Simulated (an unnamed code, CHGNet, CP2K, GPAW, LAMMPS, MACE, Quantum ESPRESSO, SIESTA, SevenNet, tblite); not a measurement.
# CP2K on glassy 62SiO2-21B2O3-8Na2O-8MgO (mol %) (80 atoms): settings against a plane-wave reference

How do the settings of CP2K change the result for glassy 62SiO2-21B2O3-8Na2O-8MgO (mol %) (80 atoms)? A plane-wave run serves as the yardstick.

Calculated with CP2K 2026.2; the method is named at each step.

## 1. The structure

The cell holds 80 atoms: 15 Si, 10 B, 4 Na, 2 Mg and 49 O. Cell: a = 9.864 Å, b = 9.864 Å, c = 9.864 Å, α = 90.0°, β = 90.0°, γ = 90.0°. 80 atoms (15 Si, 10 B, 4 Na, 2 Mg, 49 O) placed at random at 2.23 g/cm³, melted at 3000 K for 20 ps at fixed volume with the Buckingham and Coulomb pair potential of Guillot and Sator (Geochim. Cosmochim. Acta 71, 1249 (2007)) with the boron terms of Wang et al. (J. Non-Cryst. Solids 498, 294 (2018)). Quenched from 3000 K to 300 K at 50 K/ps and fixed volume, held 10 ps at zero pressure, then minimised at fixed cell.

The yardstick, on the same geometry:

* method: Kohn-Sham DFT, PBE, PAW, plane waves (unnamed code); cutoff 420 eV, Γ point, fermi-dirac smearing of 0.05 eV; PAW set soft_2
* r.m.s. force component: 0.8803 eV/Å
* longest force: 3.89 eV/Å
* pressure: 0.1522 GPa
* gap (highest filled to lowest empty level): 1.799 eV
* SCF cycles: 10
* time: 10 s on 4 threads of Arm Neoverse V2, shared host
* CPU time: 39 s

## 2. PBE, DZVP-MOLOPT-SR, 1200/50 Ry, OT DIIS

Method: Kohn-Sham DFT, PBE, GTH-PBE pseudopotentials, Gaussian and plane waves, DZVP-MOLOPT-SR-GTH, orbital transformation.

input.inp reads:

```
&GLOBAL
  PROJECT cell
  RUN_TYPE ENERGY_FORCE
  PRINT_LEVEL LOW
&END GLOBAL
&FORCE_EVAL
  METHOD QS
  STRESS_TENSOR ANALYTICAL
  &DFT
    BASIS_SET_FILE_NAME BASIS_MOLOPT
    POTENTIAL_FILE_NAME GTH_POTENTIALS
    &MGRID
      CUTOFF 1200
      REL_CUTOFF 50
      NGRIDS 5
    &END MGRID
    &QS
      EPS_DEFAULT 1.0E-12
    &END QS
    &SCF
      SCF_GUESS ATOMIC
      EPS_SCF 1.0E-06
      MAX_SCF 30
      &OT
        MINIMIZER DIIS
        PRECONDITIONER FULL_ALL
        ENERGY_GAP 0.001
      &END OT
      &OUTER_SCF
        EPS_SCF 1.0E-06
        MAX_SCF 8
      &END OUTER_SCF
      &PRINT
        &RESTART OFF
        &END RESTART
      &END PRINT
    &END SCF
    &XC
      &XC_FUNCTIONAL PBE
      &END XC_FUNCTIONAL
    &END XC
    &PRINT
      &MULLIKEN ON
      &END MULLIKEN
      &HIRSHFELD ON
        SHAPE_FUNCTION DENSITY
      &END HIRSHFELD
      &MO_CUBES
        NHOMO 1
        NLUMO 4
        WRITE_CUBE F
      &END MO_CUBES
    &END PRINT
  &END DFT
  &SUBSYS
    &CELL
      A 9.86421 0.00000 0.00000
      B 0.00000 9.86421 0.00000
      C 0.00000 0.00000 9.86421
    &END CELL
    &TOPOLOGY
      COORD_FILE_NAME structure.xyz
      COORD_FILE_FORMAT XYZ
    &END TOPOLOGY
    &KIND Si
      BASIS_SET DZVP-MOLOPT-SR-GTH-q4
      POTENTIAL GTH-PBE-q4
    &END KIND
    &KIND B
      BASIS_SET DZVP-MOLOPT-SR-GTH-q3
      POTENTIAL GTH-PBE-q3
    &END KIND
    &KIND Na
      BASIS_SET DZVP-MOLOPT-SR-GTH-q9
      POTENTIAL GTH-PBE-q9
    &END KIND
    &KIND Mg
      BASIS_SET DZVP-MOLOPT-SR-GTH-q10
      POTENTIAL GTH-PBE-q10
    &END KIND
    &KIND O
      BASIS_SET DZVP-MOLOPT-SR-GTH-q6
      POTENTIAL GTH-PBE-q6
    &END KIND
  &END SUBSYS
  &PRINT
    &FORCES ON
    &END FORCES
    &STRESS_TENSOR ON
    &END STRESS_TENSOR
  &END PRINT
&END FORCE_EVAL
```

structure.xyz reads:

```xyz
80

Si 3.39112 0.37671 5.01418
Si 0.17203 0.48808 2.84790
Si 6.67886 3.24039 4.77724
Si 8.90620 6.42061 1.05784
Si 9.13002 4.41512 3.38688
Si 4.23964 5.30596 4.45369
Si 1.35426 5.63237 5.19341
Si 6.92468 0.46766 1.79578
Si 0.81242 1.45211 5.82304
Si 1.90951 5.45451 0.49282
Si 7.39510 8.59114 6.59186
Si 2.27173 6.89784 7.84165
Si 1.14681 2.80952 1.30385
Si 0.16069 9.07014 8.03124
Si 6.05258 5.89022 1.40289
B 3.67215 6.85355 1.99178
B 4.32230 9.55556 2.43044
B 4.86592 7.21399 6.53188
B 8.76672 3.50268 6.82761
B 1.64653 8.23178 4.00941
B 5.44948 3.19097 7.85507
B 8.60544 9.15576 0.29652
B 9.02990 3.54184 9.42999
B 5.85668 1.00171 6.14876
B 6.53898 3.18081 0.63871
Na 2.75488 3.53316 7.33167
Na 5.24332 0.22066 8.91172
Na 6.99402 5.63404 8.03529
Na 4.22750 2.73426 2.24657
Mg 6.01914 7.98764 3.96117
Mg 2.21037 8.87453 1.26203
O 2.79236 4.85003 5.13057
O 6.93109 0.27679 6.82554
O 1.29951 6.30964 6.66742
O 9.82899 2.69283 6.42969
O 8.49269 0.48009 2.34413
O 7.98863 3.50939 0.48640
O 5.00934 4.42952 7.41996
O 7.38642 6.23694 0.49153
O 2.35478 6.78529 1.33088
O 0.04577 4.78197 4.77951
O 0.26752 1.14662 4.32467
O 0.27995 3.47348 2.52129
O 7.57621 3.62155 6.11916
O 6.40207 6.42061 2.89011
O 9.16040 8.01694 0.87515
O 3.80305 5.76297 2.94674
O 3.90988 0.06767 1.10242
O 1.41403 8.13067 8.50768
O 0.57686 0.20754 6.84270
O 2.36998 8.94467 4.96663
O 2.48036 5.65032 8.85826
O 0.99204 8.93076 2.99517
O 1.46878 6.87200 4.15846
O 1.17177 1.24841 1.76806
O 9.45702 0.01716 9.33322
[... 20 atom lines left out ...]
O 8.70260 8.24352 7.52225
O 7.25838 9.46471 0.41479
O 4.77073 0.06274 5.80045
O 5.85549 4.28580 1.29645
```

Launch:

```console
> OMP_NUM_THREADS=2 cp2k.psmp -i input.inp > output.txt
```

Numbers of over 12 decimals in the logs are rounded to 6 here.

Log:

```text
CP2K| version string:                                       CP2K version 2026.2
 CP2K| Input file name                                                 input.inp
 GLOBAL| Basis set file name                                        BASIS_MOLOPT
 GLOBAL| Potential file name                                      GTH_POTENTIALS
 GLOBAL| Run type                                                   ENERGY_FORCE
 GLOBAL| Total number of message passing processes                             1
 GLOBAL| Number of threads for this process                                    2
 TOTAL NUMBERS AND MAXIMUM NUMBERS
  Total number of            - Atomic kinds:                                   5
                             - Atoms:                                         80
                             - Shell sets:                                    80
                             - Shells:                                       400
                             - Primitive Cartesian functions:                387
                             - Cartesian basis functions:                   1090
                             - Spherical basis functions:                   1016
  Maximum angular momentum of- Orbital basis functions:                        2
                             - Local part of the GTH pseudopotential:          2
                             - Non-local part of the GTH pseudopotential:      2
 SCF PARAMETERS         Density guess:                                    ATOMIC
                        max_scf:                                              30
                        eps_scf:                                        1.00E-06
                        Outer loop SCF in use
                        eps_scf                                         1.00E-06
                        max_scf                                                8
 Extrapolation method: initial_guess
 Number of electrons:                                                        440
[... lines left out ...]
  Step     Update method      Convergence         Total energy    Change
[... lines left out ...]
  Total energy:                                             -1194.362537
[... lines left out ...]
                                         using   7 DIIS vectors
                                         safer DIIS on
  Preconditioner : FULL_ALL            : diagonalization, state selective
  Precond_solver : DEFAULT
  stepsize       :    0.15000000                  energy_gap     :    0.00100000
  eps_taylor     :   0.10000E-15                  max_taylor     :             4
  ----------------------------------- OT ---------------------------------------
  Step     Update method      Convergence         Total energy    Change
[...]
5 OT DIIS     0.15E+00     0.00000146     -1194.3637690435 -4.45E-08
     6 OT DIIS     0.15E+00     0.00000027     -1194.3637690609 -1.74E-08
  *** SCF run converged in     6 steps ***
  Electronic density on regular grids:       -440.0000000001       -0.0000000001
  Core density on regular grids:              439.9999999997       -0.0000000003
  Total charge density on r-space grids:       -0.0000000003
  Total charge density g-space grids:          -0.0000000003
  Overlap energy of the core charge distribution:               8.72943e-06
  Self energy of the core charge distribution:              -3049.712459
  Core Hamiltonian energy:                                    868.848977
  Hartree energy:                                            1237.868953
  Exchange-correlation energy:                               -251.369249
  Total energy:                                             -1194.363769
  outer SCF iter =    2 RMS gradient =   0.27E-06 energy =      -1194.3637690609
  outer SCF loop converged in   2 iterations or   36 steps
 !-----------------------------------------------------------------------------!
                     Mulliken Population Analysis
 #  Atom  Element  Kind  Atomic population                           Net charge
       1     Si       1          3.197720                              0.802280
       2     Si       1          3.088908                              0.911092
       3     Si       1          3.149022                              0.850978
[...]
79     O        5          6.452706                             -0.452706
      80     O        5          6.441980                             -0.441980
 # Total charge                            440.000000                 -0.000000
 !-----------------------------------------------------------------------------!
 !-----------------------------------------------------------------------------!
                           Hirshfeld Charges
  #Atom  Element  Kind  Ref Charge     Population                    Net charge
      1       Si     1       4.000          3.476                         0.524
      2       Si     1       4.000          3.426                         0.574
      3       Si     1       4.000          3.438                         0.562
[...]
79       O      5       6.000          6.254                        -0.254
     80       O      5       6.000          6.282                        -0.282
  Total Charge                                                           -0.000
 !-----------------------------------------------------------------------------!
  Eigenvalues of the occupied subspace spin            1
      -2.67118747     -2.59126050     -1.78480512     -1.76614978
      -1.75399783     -1.74393227     -1.44855294     -1.44788116
      -1.44373975     -1.36857146     -1.36699734     -1.36502308
[...]
0.13311229      0.13403681      0.14216996      0.16750885
 Fermi Energy [eV] :    4.558148
  Using OT eigensolver for additional unoccupied orbitals spin            1
  Lowest Eigenvalues of the unoccupied subspace spin            1
 OT| Eigensolver reached convergence in 271 iterations
       0.22389178      0.26584369      0.28224318      0.29458599
 HOMO - LUMO gap [eV] :    1.534258
 ENERGY| Total FORCE_EVAL ( QS ) energy [hartree]          -1194.363769
 FORCES| Atomic forces [hartree/bohr]
 FORCES|   Atom     x               y               z               |f|
 FORCES|      1  1.02968994E-02 -1.79411998E-02 -2.68283641E-02   3.38773362E-02
 FORCES|      2 -2.03419474E-02  1.54209744E-02  4.20688549E-02   4.92076196E-02
 FORCES|      3  9.31138088E-03 -2.12866855E-02  2.13915064E-02   3.15819781E-02
[...]
FORCES|     79 -2.19056677E-02 -1.62831022E-02  2.46542421E-03   2.74057661E-02
 FORCES|     80 -1.12809856E-02 -1.70257786E-02  7.81202041E-03   2.18669942E-02
 FORCES| Sum     3.76384908E-03 -2.62200121E-04  1.33920226E-02
 FORCES| Total atomic force                                       1.39133597E-02
 STRESS| Analytical stress tensor [bar]
 STRESS|                        x                   y                   z
 STRESS|      x       -9.95032585058E+03   1.28453212161E+02  -7.40603453402E+03
 STRESS|      y        1.28453212161E+02   4.16328754245E+03   4.56118492254E+03
 STRESS|      z       -7.40603453402E+03   4.56118492254E+03   2.96760002156E+04
 STRESS| 1/3 Trace                                             7.96298730248E+03
```

Banners, paths, timers and routine set-up lines are dropped from the logs unmarked, and long logs keep their key lines alone; longer cuts are marked.

Numbers from this run, and their distance from the reference:

```yaml
r_m_s_force_component: 0.9469 eV/Å
r_m_s_difference_of_force_components: 130.9 meV/Å
longest_difference_of_force_vectors: 871.4 meV/Å
force_difference_over_r_m_s_force: 14.87 %
slope_of_forces_against_the_reference_s: 1.067
correlation_of_force_components: 0.9924
spacing_of_highest_filled_and_lowest_empty_level: 1.534 eV
gap_difference: -0.2649 eV
pressure: 0.7963 GPa
pressure_difference: 0.6441 GPa
```

Length of the force difference by element (eV/Å):

| element | atoms | mean | most |
| --- | --- | --- | --- |
| B | 10 | 0.17 | 0.23 |
| Mg | 2 | 0.66 | 0.87 |
| Na | 4 | 0.26 | 0.31 |
| O | 49 | 0.19 | 0.36 |
| Si | 15 | 0.19 | 0.40 |

Local excerpt of 10 atoms (numbers count through the whole input) about Si11, which bears the longest force; x, y, z are measured from there.

| atom | x | y | z | distance (Å) | bonds | Hirshfeld charge (e) | Fx | Fy | Fz (eV/Å) |
| --- | --- | --- | --- | --- | --- | --- | --- | --- | --- |
| Si11 | 0.00 | 0.00 | 0.00 | 0.00 | 4 | 0.46 | 0.35 | 1.80 | -3.64 |
| O73 | 0.26 | -0.20 | -1.58 | 1.61 | 2 | -0.44 | -0.30 | -0.40 | 0.68 |
| O33 | -0.46 | 1.55 | 0.23 | 1.63 | 3 | -0.29 | 0.10 | -0.34 | 1.23 |
| O77 | 1.31 | -0.35 | 0.93 | 1.64 | 2 | -0.27 | 0.29 | -0.92 | 0.64 |
| O66 | -1.28 | -0.96 | 0.39 | 1.65 | 3 | -0.23 | -1.55 | -1.19 | 1.38 |
| B24 | -1.54 | 2.27 | -0.44 | 2.78 | 4 | 0.21 | 0.48 | 1.55 | 0.75 |
| B18 | -2.53 | -1.38 | -0.06 | 2.88 | 3 | 0.33 | -0.13 | -0.49 | 0.16 |
| Mg30 | -1.38 | -0.60 | -2.63 | 3.03 | 4 | 0.52 | 1.45 | -0.43 | 0.21 |
| Si14 | 2.63 | 0.48 | 1.44 | 3.04 | 4 | 0.55 | -1.54 | 0.50 | -1.07 |
| O79 | -2.62 | 1.34 | -0.79 | 3.05 | 2 | -0.25 | -1.13 | -0.84 | 0.13 |

Forces lie 15 % from the reference's.

The difference per atom is largest on Mg (0.66 eV/Å on average, against 0.26 on Na). The forces add up to 0.72 eV/Å instead of zero, usually a sign of too coarse a grid.

## 3. PBE, DZVP-MOLOPT-SR, 1200/50 Ry, TC2 filter 1e-06, SCF 1e-06

Method: Kohn-Sham DFT, PBE, GTH-PBE pseudopotentials, Gaussian and plane waves, DZVP-MOLOPT-SR-GTH, linear-scaling purification of the density matrix.

input.inp, as its differences from that of step 2:

```diff
@@ -17,22 +17,14 @@
     &QS
-      EPS_DEFAULT 1.0E-12
+      EPS_DEFAULT 1.0E-10
+      LS_SCF T
     &END QS
-    &SCF
-      SCF_GUESS ATOMIC
+    &LS_SCF
+      PURIFICATION_METHOD TC2
+      EPS_FILTER 1.0E-06
       EPS_SCF 1.0E-06
-      MAX_SCF 30
-      &OT
-        MINIMIZER DIIS
-        PRECONDITIONER FULL_ALL
-        ENERGY_GAP 0.001
-      &END OT
-      &OUTER_SCF
-        EPS_SCF 1.0E-06
-        MAX_SCF 8
-      &END OUTER_SCF
-      &PRINT
-        &RESTART OFF
-        &END RESTART
-      &END PRINT
-    &END SCF
+      MAX_SCF 60
+      S_PRECONDITIONER ATOMIC
+      MIXING_FRACTION 0.45
+      REPORT_ALL_SPARSITIES F
+    &END LS_SCF
     &XC
@@ -44,10 +36,2 @@
       &END MULLIKEN
-      &HIRSHFELD ON
-        SHAPE_FUNCTION DENSITY
-      &END HIRSHFELD
-      &MO_CUBES
-        NHOMO 1
-        NLUMO 4
-        WRITE_CUBE F
-      &END MO_CUBES
     &END PRINT
```

structure.xyz is that of step 2.

Log:

```text
CP2K| version string:                                       CP2K version 2026.2
 CP2K| Input file name                                                 input.inp
 GLOBAL| Basis set file name                                        BASIS_MOLOPT
 GLOBAL| Potential file name                                      GTH_POTENTIALS
[... lines left out ...]
 Re-scaling the density matrix to get the right number of electrons
[... lines left out ...]
 SCF run converged in     8 steps.
[... lines left out ...]
 ENERGY| Total FORCE_EVAL ( QS ) energy [hartree]          -1194.363526
[... lines left out ...]
 FORCES|      1  1.01162331E-02 -1.78519641E-02 -2.68126109E-02   3.37630996E-02
 FORCES|      2 -2.08249815E-02  1.52762337E-02  4.23529718E-02   4.96066264E-02
 FORCES|      3  9.34559514E-03 -2.13374000E-02  2.12667454E-02   3.15420235E-02
[...]
FORCES|     79 -2.17702640E-02 -1.64000456E-02  2.79578194E-03   2.73993118E-02
 FORCES|     80 -1.14381208E-02 -1.71671712E-02  7.43143896E-03   2.19264374E-02
 FORCES| Sum     3.76559942E-03 -2.60505977E-04  1.33939725E-02
 FORCES| Total atomic force                                       1.39156783E-02
 STRESS| Analytical stress tensor [bar]
 STRESS|                        x                   y                   z
 STRESS|      x       -9.16687477466E+03   1.16652448100E+02  -7.37113840917E+03
 STRESS|      y        1.16652448100E+02   4.32654891471E+03   4.91960638107E+03
 STRESS|      z       -7.37113840917E+03   4.91960638107E+03   2.98921681571E+04
 STRESS| 1/3 Trace                                             8.35061409905E+03
```

Compared with the plane-wave run:

```
r.m.s. force component                          : 0.961 eV/Å
r.m.s. difference of force components           : 147.4 meV/Å
longest difference of force vectors             : 877 meV/Å
force difference over r.m.s. force              : 16.74 %
slope of forces against the reference's         : 1.082
correlation of force components                 : 0.991
pressure                                        : 0.8351 GPa
pressure difference                             : 0.6829 GPa
energy less the same-level run's                : 0.0827 meV/atom
r.m.s. force difference from the same-level run : 50.13 meV/Å
```

Against the first run (15 %), the force difference from the reference is 17 % (8 SCF steps against 36).

The forces add up to 0.72 eV/Å instead of zero, usually a sign of too coarse a grid.

(Continued in part 2 of 2.)

[Also dropped from logs without a mark: logging warnings of Python, and SIESTA's first energy breakdown and zero terms.]

[Logs are printed without paths, hosts, clocks, repeated set-up lines and the standing remarks that a program may print on its own settings, such as how far it seeks lower states.]

[Hosts, paths, dates, database ids (printed as entryN), source tags and the programs' standing remarks are cut or masked in the printed files.]

[This study's Quantum ESPRESSO runs used version 7.5.]
